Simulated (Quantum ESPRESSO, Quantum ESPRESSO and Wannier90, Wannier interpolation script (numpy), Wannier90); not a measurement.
**TiNi: intrinsic spin Hall effect**

How well does TiNi turn a charge current into a spin current?

Method: PBE, plane waves, spinors with spin–orbit coupling; Wannier interpolation, in Quantum ESPRESSO and Wannier90.

Most raw output is cut from this account.

## Step 1: The structure

Symmetry: P4/mmm, No. 123, tetragonal system. Conventional cell: a = 2.736 Å, b = 2.736 Å, c = 3.581 Å, α = 90.00°, β = 90.00°, γ = 90.00°. Ti has 8 Ni at 2.64 Å and 4 Ti at 2.74 Å nearest. Nearest to Ni lie 8 Ti at 2.64 Å and 4 Ni at 2.74 Å. Farther neighbours are not listed.

Structure file:

```cif
data_structure
_symmetry_space_group_name_H-M 'P 1'
_symmetry_Int_Tables_number 1
_cell_length_a 2.7358
_cell_length_b 2.7358
_cell_length_c 3.5814
_cell_angle_alpha 90.000
_cell_angle_beta 90.000
_cell_angle_gamma 90.000
_cell_volume 26.81
loop_
_atom_site_label
_atom_site_type_symbol
_atom_site_fract_x
_atom_site_fract_y
_atom_site_fract_z
_atom_site_occupancy
Ti1 Ti 0.50000 0.50000 0.50000 1
Ni2 Ni 0.00000 0.00000 0.00000 1
```

The cell is taken from the Materials Project. The cell comes from a database of computed structures and need not be a phase that has been made.

## Step 2: SCF on spinors

Without spin–orbit coupling the anomalous Hall conductivity of a collinear magnet vanishes, so the run uses two-component states. It also sets the energy scale for the windows of the Wannier step. With the coupling on, the direction of the moments lowers the symmetry and decides which components may be finite.

Starting order: parallel moments, majority spin along (0.00, 0.00, 1.00).

File scf.in:

```
&control
  calculation = 'scf', prefix = 'w', outdir = './tmp', pseudo_dir = './pseudo'
/
&system
  ibrav = 0, nat = 2, ntyp = 2
  ecutwfc = 83
  occupations = 'smearing', smearing = 'fd', degauss = 0.003675
  nbnd = 55
  noncolin = .true., lspinorb = .true.
  starting_magnetization(2) = 0.067, angle1(2) = 0.0000, angle2(2) = 0.0000
/
&electrons
  conv_thr = 1e-09, mixing_beta = 0.4, mixing_mode = 'plain', electron_maxstep = 100
/
CELL_PARAMETERS angstrom
 2.73580300 0.00000000 0.00000000
 0.00000000 2.73580300 0.00000000
 0.00000000 0.00000000 3.58141000
ATOMIC_SPECIES
 Ti 1.0 Ti.upf
 Ni 1.0 Ni.upf
ATOMIC_POSITIONS crystal
 Ti 0.50000000 0.50000000 0.50000000
 Ni 0.00000000 0.00000000 0.00000000
K_POINTS automatic
 8 8 6 0 0 0
```

On the command line:

```sh
$ OMP_NUM_THREADS=1 mpirun -n 4 pw.x -nk 4 -in scf.in > scf.out
```

Run time: 60 s. Hardware: 4 MPI ranks of Intel Xeon Platinum 8488C (Sapphire Rapids), shared host; 4 min of CPU time.

Numbers from this step:

```yaml
fermi_energy: 16.40 eV
magnetization: 0, 0, 0 μB
absolute_magnetization: 0 μB
```

Spin moment in the sphere by atom:

| atom | x (μB) | y (μB) | z (μB) | size |
| --- | --- | --- | --- | --- |
| Ti1 | 0.0000 | 0.0000 | 0.0000 | 0.0000 |
| Ni2 | 0.0000 | 0.0000 | -0.0001 | 0.0001 |

The moments are lost.

## Step 3: Reference path

A path that lies mostly off the mesh serves as the test of the interpolation.

File bands.in:

```
&control
  calculation = 'bands', prefix = 'w', outdir = './tmp', pseudo_dir = './pseudo', verbosity = 'low'
/
&system
  ibrav = 0, nat = 2, ntyp = 2
  ecutwfc = 83
  occupations = 'smearing', smearing = 'fd', degauss = 0.003675
  nbnd = 55
  noncolin = .true., lspinorb = .true.
  starting_magnetization(2) = 0.067, angle1(2) = 0.0000, angle2(2) = 0.0000
/
&electrons
  conv_thr = 1e-09, mixing_beta = 0.4, mixing_mode = 'plain', electron_maxstep = 100, diago_full_acc = .true.
/
CELL_PARAMETERS angstrom
 2.73580300 0.00000000 0.00000000
 0.00000000 2.73580300 0.00000000
 0.00000000 0.00000000 3.58141000
ATOMIC_SPECIES
 Ti 1.0 Ti.upf
 Ni 1.0 Ni.upf
ATOMIC_POSITIONS crystal
 Ti 0.50000000 0.50000000 0.50000000
 Ni 0.00000000 0.00000000 0.00000000
K_POINTS crystal_b
6
 0.00000000 0.00000000 0.00000000 10
 0.00000000 0.50000000 0.00000000 10
 0.50000000 0.50000000 0.00000000 10
 0.00000000 0.00000000 0.00000000 10
 0.00000000 0.00000000 0.50000000 10
 0.00000000 0.50000000 0.50000000 10
```

On the command line:

```sh
$ OMP_NUM_THREADS=1 mpirun -n 4 pw.x -nk 4 -in bands.in > bands.out
```

Run time: 22 s. Hardware: 4 MPI ranks; 87 s of CPU time.

## Step 4: Non-self-consistent run

This interface needs every point of a uniform mesh, without symmetry, and many empty states for the outer window.

File nscf.in:

```
&control
  calculation = 'nscf', prefix = 'w', outdir = './tmp', pseudo_dir = './pseudo', verbosity = 'low'
/
&system
  ibrav = 0, nat = 2, ntyp = 2
  ecutwfc = 83
  occupations = 'smearing', smearing = 'fd', degauss = 0.003675
  nbnd = 90
  noncolin = .true., lspinorb = .true.
  starting_magnetization(2) = 0.067, angle1(2) = 0.0000, angle2(2) = 0.0000
  nosym = .true., noinv = .true.
/
&electrons
  conv_thr = 1e-09, mixing_beta = 0.4, mixing_mode = 'plain', electron_maxstep = 100, diago_full_acc = .true.
/
CELL_PARAMETERS angstrom
 2.73580300 0.00000000 0.00000000
 0.00000000 2.73580300 0.00000000
 0.00000000 0.00000000 3.58141000
ATOMIC_SPECIES
 Ti 1.0 Ti.upf
 Ni 1.0 Ni.upf
ATOMIC_POSITIONS crystal
 Ti 0.50000000 0.50000000 0.50000000
 Ni 0.00000000 0.00000000 0.00000000
K_POINTS crystal
100
 0.0000000000 0.0000000000 0.0000000000 0.01000000
 0.0000000000 0.0000000000 0.2500000000 0.01000000
 0.0000000000 0.0000000000 0.5000000000 0.01000000
 ... (the rest of the uniform mesh)
```

On the command line:

```sh
$ OMP_NUM_THREADS=1 mpirun -n 4 pw.x -nk 4 -in nscf.in > nscf.out
```

The job ended after 81 s (4 MPI ranks; 5.4 min of CPU time).

## Step 5: Overlaps, projections and spin matrices

Overlaps between neighbouring points give spreads and the position operator; the spin matrices serve the spin current.

File pw2wan.in:

```
&inputpp
  outdir = './tmp', prefix = 'w', seedname = 'w'
  write_mmn = .true., write_amn = .true., write_spn = .true., spn_formatted = .true.
/
```

On the command line:

```sh
$ OMP_NUM_THREADS=1 mpirun -n 4 pw2wannier90.x -in pw2wan.in > pw2wannier90.out
```

It took 23 s on 4 MPI ranks.

## Step 6: Wannier90

The subspace is chosen for smoothness across the zone with the frozen states kept; with no localisation steps the functions are the projections of the trial orbitals on that subspace.

File w.win:

```
num_wann = 36
num_bands = 74
exclude_bands = 1-16
dis_win_max = 64.33
dis_froz_max = 19.4
dis_num_iter = 100
dis_conv_tol = 1e-7
dis_mix_ratio = 0.8
num_iter = 0
conv_tol = 1e-6
conv_window = 4
num_print_cycles = 50
guiding_centres = true
spinors = true
spn_formatted = true
write_u_matrices = true
begin projections
f=0.500000,0.500000,0.500000:s;p;d
f=0.000000,0.000000,0.000000:s;p;d
end projections
begin unit_cell_cart
ang
 2.73580300 0.00000000 0.00000000
 0.00000000 2.73580300 0.00000000
 0.00000000 0.00000000 3.58141000
end unit_cell_cart
begin atoms_frac
Ti 0.50000000 0.50000000 0.50000000
Ni 0.00000000 0.00000000 0.00000000
end atoms_frac
mp_grid = 5 5 4
begin kpoints
 0.0000000000 0.0000000000 0.0000000000
 0.0000000000 0.0000000000 0.2500000000
 0.0000000000 0.0000000000 0.5000000000
 ... (the rest of the uniform mesh)
end kpoints
```

On the command line:

```sh
$ OMP_NUM_THREADS=1 mpirun -n 4 wannier90.x w > wannier90.out
```

Read from the output:

- gauge-invariant spread: 22.41 Å²
- diagonal spread: 6.07e-6 Å²
- off-diagonal spread: 17.82 Å²
- total spread: 40.23 Å²

## Step 7: Check of the interpolation

Before any sum the model is held against the path.

File w.win:

```
(the same file with)
geninterp = true
```

On the command line:

```sh
$ OMP_NUM_THREADS=1 postw90.x w > geninterp.out
```

Wannier model against the run's bands. The electronic bands at the labelled points (eV, zero at the Fermi level; # counts the bands kept):

| point | #11 | #12 | #13 | #14 | #15 | #16 | #17 | #18 |
| --- | --- | --- | --- | --- | --- | --- | --- | --- |
| Γ | -1.19 | -1.19 | -0.30 | -0.30 | 0.64 | 0.64 | 2.88 | 2.88 |
| halfway | -1.44 | -1.44 | -0.11 | -0.11 | 0.37 | 0.37 | 0.91 | 0.91 |
| X | -1.47 | -1.47 | -0.80 | -0.80 | -0.40 | -0.40 | 0.46 | 0.46 |
| halfway | -0.57 | -0.57 | 0.03 | 0.03 | 0.94 | 0.94 | 1.25 | 1.25 |
| M | 0.05 | 0.05 | 2.10 | 2.10 | 2.11 | 2.11 | 2.12 | 2.12 |
| halfway | -1.70 | -1.70 | 0.72 | 0.72 | 0.82 | 0.82 | 1.03 | 1.03 |
| Γ | -1.19 | -1.19 | -0.30 | -0.30 | 0.64 | 0.64 | 2.88 | 2.88 |
| halfway | -1.16 | -1.16 | -0.64 | -0.64 | -0.31 | -0.31 | 2.35 | 2.35 |
| Z | -1.55 | -1.55 | -1.12 | -1.12 | -1.07 | -1.07 | 1.76 | 1.76 |
| halfway | -1.62 | -1.62 | -1.54 | -1.54 | 0.00 | 0.00 | 1.65 | 1.65 |
| R | -0.26 | -0.26 | -0.01 | -0.01 | 0.18 | 0.18 | 0.56 | 0.56 |

The same for DFT:

| point | #11 | #12 | #13 | #14 | #15 | #16 | #17 | #18 |
| --- | --- | --- | --- | --- | --- | --- | --- | --- |
| Γ | -1.19 | -1.19 | -0.30 | -0.30 | 0.64 | 0.64 | 2.88 | 2.88 |
| X | -1.47 | -1.47 | -0.78 | -0.78 | -0.41 | -0.41 | 0.39 | 0.39 |
| M | 0.08 | 0.08 | 2.11 | 2.11 | 2.12 | 2.12 | 2.13 | 2.13 |
| Γ | -1.19 | -1.19 | -0.30 | -0.30 | 0.64 | 0.64 | 2.88 | 2.88 |
| Z | -1.55 | -1.55 | -1.12 | -1.12 | -1.07 | -1.07 | 1.76 | 1.76 |
| R | -0.27 | -0.27 | -0.03 | -0.03 | 0.18 | 0.18 | 0.56 | 0.56 |

Numbers from this step:

```yaml
miss_along_the_path_near_the_fermi_energy_r_m_s: 0.0126 eV
miss_along_the_path_near_the_fermi_energy_largest: 0.0673 eV
```

## Step 8: Sums over the zone

The spin Berry curvature peaks sharply where spin–orbit coupling splits states near the Fermi energy, so the sum is repeated on finer meshes, and a temperature smooths the occupation step.

A script takes Wannier90's subspace and gauge as they are, with no iterations of its own, and reads the exact spin matrices. Pairs of states closer than 0.02 eV are damped in the spin and orbital sums (the key broadening serves the optics alone). Meshes are rounded to multiples of the Wannier mesh, and the results are averaged over the point group, which imposes its zeros and equalities. Vectors are given as (σ_yz, σ_zx, σ_xy). The axis is that of the majority spin, which the programs print as a positive magnetization (up less down electrons); the magnetic moment of electrons points against their spin, so papers that count along it give the other sign.

File berry.in:

```
seed = w
model = wannier90
reduce_mesh = true
fermi_energy = 16.40278
temperature = 300
threads = 4
electrons = 14
meshes = 25 25 20  50 50 40  75 75 60
outer_window = 8.56 64.33
frozen_window = 8.56 19.4
broadening = 0.1
```

On the command line:

```sh
$ python berry.py berry.in
```

Elapsed: 46 s, on 4 threads; peak memory 0.46 GiB; 2.9 min of CPU time.

The model follows the run's bands within 1.5 eV of the Fermi energy to 13 meV r.m.s. and 67 meV at worst, inside the 50 and 400 meV that were set as limits.

On the meshes from coarse to fine the spin Hall component z:xy at 300 K reads 220, 737 and 216 (hbar/e) S/cm. The last step changes it by about 242 %, so the sum is not converged.

T = 300 K, mesh [75, 75, 60]. Table of spin Hall conductivity by shift of the Fermi energy, zero at the neutral filling; values in (hbar/e) S/cm:

| shift of the Fermi energy (eV) | z:xy | x:yz | y:zx |
| --- | --- | --- | --- |
| -1.50 | 283 | 495 | 533 |
| -1.35 | 165 | 297 | 291 |
| -1.20 | 139 | 228 | 208 |
| -1.05 | 103 | 192 | 175 |
| -0.95 | 77.7 | 170 | 151 |
| -0.80 | 47.1 | 150 | 132 |
| -0.65 | 54 | 157 | 161 |
| -0.50 | 51.7 | 131 | 140 |
| -0.35 | 56.3 | 141 | 150 |
| -0.20 | 115 | 105 | 110 |
| -0.05 | 228 | 64.5 | 64 |
| 0.00 | 216 | 74.9 | 70.9 |
| 0.05 | 171 | 98.7 | 91.6 |
| 0.20 | 407 | 94.9 | 91.7 |
| 0.35 | 228 | 30.9 | 27.9 |
| 0.50 | 97.5 | -51.9 | -55.7 |
| 0.65 | 49.1 | -5.7 | -5.8 |
| 0.80 | 30.4 | 83.7 | 87 |
| 0.95 | -6.2 | 88.1 | 91.7 |
| 1.05 | -64.8 | 36.8 | 37.7 |
| 1.20 | -33.3 | 32.4 | 28.3 |
| 1.35 | -5.4 | 38.7 | 34.4 |
| 1.50 | 19.6 | 35.7 | 32.4 |

Lorentzian half width 0.1 eV; sound only where both levels lie in the frozen window. The interband conductivity by photon energy:

| photon energy (eV) | Re xx = Re yy (S/cm) | Re zz (S/cm) |
| --- | --- | --- |
| 0.000 | 1933 | 1306 |
| 0.200 | 3115 | 2016 |
| 0.400 | 4868 | 3064 |
| 0.600 | 5087 | 2393 |
| 0.800 | 5018 | 2032 |
| 1.000 | 4883 | 2078 |
| 1.200 | 4648 | 2294 |
| 1.400 | 4373 | 2441 |
| 1.600 | 4316 | 2767 |
| 1.800 | 4310 | 3285 |
| 2.000 | 4605 | 4295 |
| 2.200 | 4951 | 5258 |
| 2.400 | 5994 | 5482 |
| 2.600 | 7153 | 5734 |
| 2.800 | 7393 | 6386 |
| 3.000 | 7285 | 6699 |
| 3.200 | 7490 | 6790 |
| 3.400 | 8265 | 6961 |
| 3.600 | 7815 | 7646 |
| 3.800 | 7219 | 8222 |
| 4.000 | 6866 | 8141 |
| 4.200 | 7022 | 7907 |
| 4.400 | 7196 | 6382 |
| 4.600 | 6844 | 5555 |
| 4.800 | 7130 | 5358 |
| 5.000 | 6607 | 4622 |
| 5.200 | 4676 | 4370 |
| 5.400 | 3677 | 4339 |
| 5.600 | 3215 | 4349 |
| 5.800 | 2989 | 3936 |
| 6.000 | 3002 | 3436 |

## Step 9: Spin Hall conductivity by postw90

postw90 gives one component by its own formula, as a check of size and sign.

File w.win:

```
(the same file with)
berry = true
berry_task = shc
shc_method = qiao
berry_kmesh = 20 20 16
shc_alpha = 1
shc_beta = 2
shc_gamma = 3
kubo_adpt_smr = false
kubo_smr_fixed_en_width = 0.05
fermi_energy_min = 15.4028
fermi_energy_max = 17.4028
fermi_energy_step = 0.1
```

On the command line:

```sh
$ OMP_NUM_THREADS=1 mpirun -n 4 postw90.x w > shc.out
```

T = 0 K, mesh [20, 20, 16]. The spin Hall conductivity, z:xy by shift of the Fermi energy, zero at the Fermi energy typed for the model:

| shift of the Fermi energy (eV) | spin Hall conductivity, z:xy ((hbar/e) S/cm) |
| --- | --- |
| -1.000 | 90.5 |
| -0.900 | 72.7 |
| -0.800 | 66.9 |
| -0.700 | 10.8 |
| -0.600 | 57.5 |
| -0.500 | 57.5 |
| -0.400 | 60.6 |
| -0.300 | 35.6 |
| -0.200 | 232 |
| -0.100 | 197 |
| 0.000 | 2971 |
| 0.100 | 83.1 |
| 0.200 | 301 |
| 0.300 | 427 |
| 0.400 | 107 |
| 0.500 | 92.1 |
| 0.600 | 84 |
| 0.700 | 45.2 |
| 0.800 | -95.6 |
| 0.900 | 33.4 |
| 1.000 | -86.8 |

The scan is centred on the Fermi energy typed for the model. At zero temperature and on this coarse mesh it is a rough check: at zero shift it gives 2971, and the dense sum at 300 K gave 216 for this component. The two also damp close pairs of states differently (0.05 and 0.02 eV), which matters where spin–orbit splittings are that small.

## Step 10: Results

| Item | Value |
| --- | --- |
| state | non-magnetic |
| spin Hall conductivity z:xy (spin:current,field) at 300 K | 216 (hbar/e) S/cm |
| Wannier functions | 36, miss along the path 13 meV r.m.s. near the Fermi energy |

**Reading.** The spin Hall conductivity z:xy is 216 (hbar/e) S/cm (in doubt, see below). In doubt: the spin Hall value (not converged in the mesh). Only the intrinsic part is computed; wherever there are carriers, scattering adds side-jump and skew parts of either sign. The typed moments were lost or fell under 0.15 μB, so the values are those of a state taken as non-magnetic. The cell comes from a database of computed structures and need not be a phase that has been made.

[Logs and program files are shortened in this print: banners, set-up blocks, solver, clock and traceback lines can be left out without a mark of their own.]

[Logs are printed without paths, hosts, clocks, repeated set-up lines and the standing remarks that a program may print on its own settings, such as how far it seeks lower states.]

[Hosts, paths, dates, database ids (printed as entryN), source tags and the programs' standing remarks are cut or masked in the printed files.]

[Where a cell is said to come from a database of computed structures, the database is the Materials Project.]

[Lattice constants of own cells that a recipe calls measured were typed without a cited source.]

[This study's Quantum ESPRESSO runs used version 7.5.]
